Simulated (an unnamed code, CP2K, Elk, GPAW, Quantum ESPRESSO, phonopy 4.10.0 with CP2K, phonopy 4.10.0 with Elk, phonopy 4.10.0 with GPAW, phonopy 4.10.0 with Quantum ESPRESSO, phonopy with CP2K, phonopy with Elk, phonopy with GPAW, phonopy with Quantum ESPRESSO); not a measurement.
# ZnSe (Stilleite): modes at Γ in several programs

Aim: the zone-centre modes of ZnSe (Stilleite) from the forces on displaced atoms, in more than one program.

Main program and level: Quantum ESPRESSO 7.5; DFT PBE, scalar-relativistic, plane waves, JTH PAW pseudopotentials (first level).

## Step 1: The starting structure

Symmetry: F-43m, No. 216, cubic system. The conventional cell has a = 5.668 Å, b = 5.668 Å, c = 5.668 Å, α = 90.00°, β = 90.00°, γ = 90.00°. Nearest to Zn lie 4 Se at 2.45 Å. Se has 4 Zn at 2.45 Å nearest. Farther neighbours and most contacts between anions are not listed.

Coordinates:

```cif
data_structure
_symmetry_space_group_name_H-M 'P 1'
_symmetry_Int_Tables_number 1
_cell_length_a 4.0076
_cell_length_b 4.0076
_cell_length_c 4.0076
_cell_angle_alpha 60.000
_cell_angle_beta 60.000
_cell_angle_gamma 60.000
_cell_volume 45.51
loop_
_atom_site_label
_atom_site_type_symbol
_atom_site_fract_x
_atom_site_fract_y
_atom_site_fract_z
_atom_site_occupancy
Zn1 Zn 0.00000 0.00000 0.00000 1
Se2 Se 0.25000 0.25000 0.25000 1
```

## Step 2: A probe with smearing

A cheap run with smearing and empty bands tells whether the crystal has a gap, which sets the smearing width and the k meshes later on.

This step: DFT PBE, scalar-relativistic, plane waves, PAW; PAW set soft_1 (unnamed code).

Contents of input.yaml:

```yaml
crystal:
  lattice:
    - [-2.8338, 0.0, 2.8338]
    - [0.0, 2.8338, 2.8338]
    - [-2.8338, 2.8338, 0.0]
  atoms:
    - { symbol: Zn, position: [0.0, 0.0, 0.0] }
    - { symbol: Se, position: [0.25, 0.25, 0.25] }
kpoints:
  mp_grid: { grid: [6, 6, 6] }
hamiltonian:
  xc: pbe
  pseudopotentials: { kind: paw, paw: { folder: soft_1 } }
scf:
  occupations: { method: gaussian, width: 0.1 }
output:
  forces: true
  stress: true
  eigenvalues: true
```

Command:

```console
$ dft run input.yaml --threads 4 --pin off --max-ram 9216MiB --backend cpu --events-out ev --progress --plain --runs-dir out
```

The runs that follow: relaxing the cell, Quantum ESPRESSO PBE; displaced cells, Quantum ESPRESSO PBE (own cell); force constants by phonopy, Quantum ESPRESSO PBE (own cell); relaxing the cell, GPAW PBE; displaced cells, GPAW PBE (own cell); force constants by phonopy, GPAW PBE (own cell); the two compared: Quantum ESPRESSO PBE JTH PAW 50 (own cell) and GPAW PBE 600 (own cell); displaced cells, Elk PBE; force constants by phonopy, Elk PBE; the two compared: Quantum ESPRESSO PBE JTH PAW 50 (own cell) and Elk PBE; displaced cells, CP2K PBE DZVP-MOLOPT-SR-GTH; force constants by phonopy, CP2K PBE DZVP-MOLOPT-SR-GTH; side by side: Quantum ESPRESSO PBE JTH PAW 50 (own cell) and CP2K PBE DZVP-MOLOPT-SR-GTH 1200; forces on displaced atoms: a cutoff far too low; force constants by phonopy: a cutoff far too low; all levels side by side. Settings of the main run: X PBE, P JTH PAW, cutoff 50 Ry, smearing width 0.002 Ry, 8×8×8 k-mesh, own relaxed cell on, 1×1×1 supercell, displacement 0.03 Å, n displaced cells 2.

Q: Predict the highest and lowest optical mode, Quantum ESPRESSO PBE JTH PAW 50 (own cell).

2 atoms give 6 modes, of which three are translations at zero and 3 are optical. In the optical mode the centre of mass rests, so Zn takes the share M(Se)/(M(Zn) + M(Se)) = 55 % of the kinetic energy. With Quantum ESPRESSO PBE the optical modes of ZnSe (Stilleite) at the zone centre lie at 195 cm⁻¹, so it is stable at Γ. Without the LO-TO term the highest polar mode is the transverse one.

| Property | Result |
| --- | --- |
| highest and lowest optical mode, Quantum ESPRESSO PBE JTH PAW 50 (own cell) | 195 and 195 cm⁻¹ |
| highest and lowest optical mode, GPAW PBE 600 (own cell) | 197 and 197 cm⁻¹ |
| highest and lowest optical mode, Elk PBE | 198 and 198 cm⁻¹ |
| highest and lowest optical mode, CP2K PBE DZVP-MOLOPT-SR-GTH 1200 | 202 and 202 cm⁻¹ |
| highest optical zone-centre mode (no LO-TO term) (first level) | 194.8 cm⁻¹ |

In the first level's cell, Elk PBE misses Quantum ESPRESSO PBE JTH PAW 50 by 1.5 %, and CP2K PBE DZVP-MOLOPT-SR-GTH 1200, the farthest, misses it by 3.5 % of its highest frequency (root mean square). Each in its own relaxed cell, GPAW PBE 600 misses Quantum ESPRESSO PBE JTH PAW 50 by 1.1 % of its highest frequency (root mean square). Of the further levels GPAW PBE 600 (own cell) and Elk PBE stand closest, 0.44 % apart by the same measure, nearer to each other than either is to the first. Elk is the one all-electron program here; GPAW PBE 600 (own cell) comes nearest to it, within 0.44 %. Where modes are paired by rank, a crossing of modes can hide larger changes than these shares show. No row of the table has an imaginary mode at the zone centre; other wavevectors were not solved. No LO-TO term was added to the displaced-cell results, so polar modes near Γ lack their splitting. These are harmonic frequencies at zero temperature: anharmonic shifts and linewidths and thermal expansion are left out.

Measured cost of this study's runs, whether or not they are used above (ZnSe, 2 atoms), on shared hosts:

| program | run | level | k-mesh | cutoff | basis | supercell | hardware | wall time |
| --- | --- | --- | --- | --- | --- | --- | --- | --- |
| unnamed code | SCF | PBE | 6×6×6 | 420 eV | – | – | 4 threads of Intel Xeon Platinum 8559C (Emerald Rapids) | 0.4 s |

[Host names and launcher messages were left out of these logs when they were recorded.]

[Logs are printed without paths, hosts, clocks, repeated set-up lines and the standing remarks that a program may print on its own settings, such as how far it seeks lower states.]

[Hosts, paths, dates, database ids (printed as entryN), source tags and the programs' standing remarks are cut or masked in the printed files.]
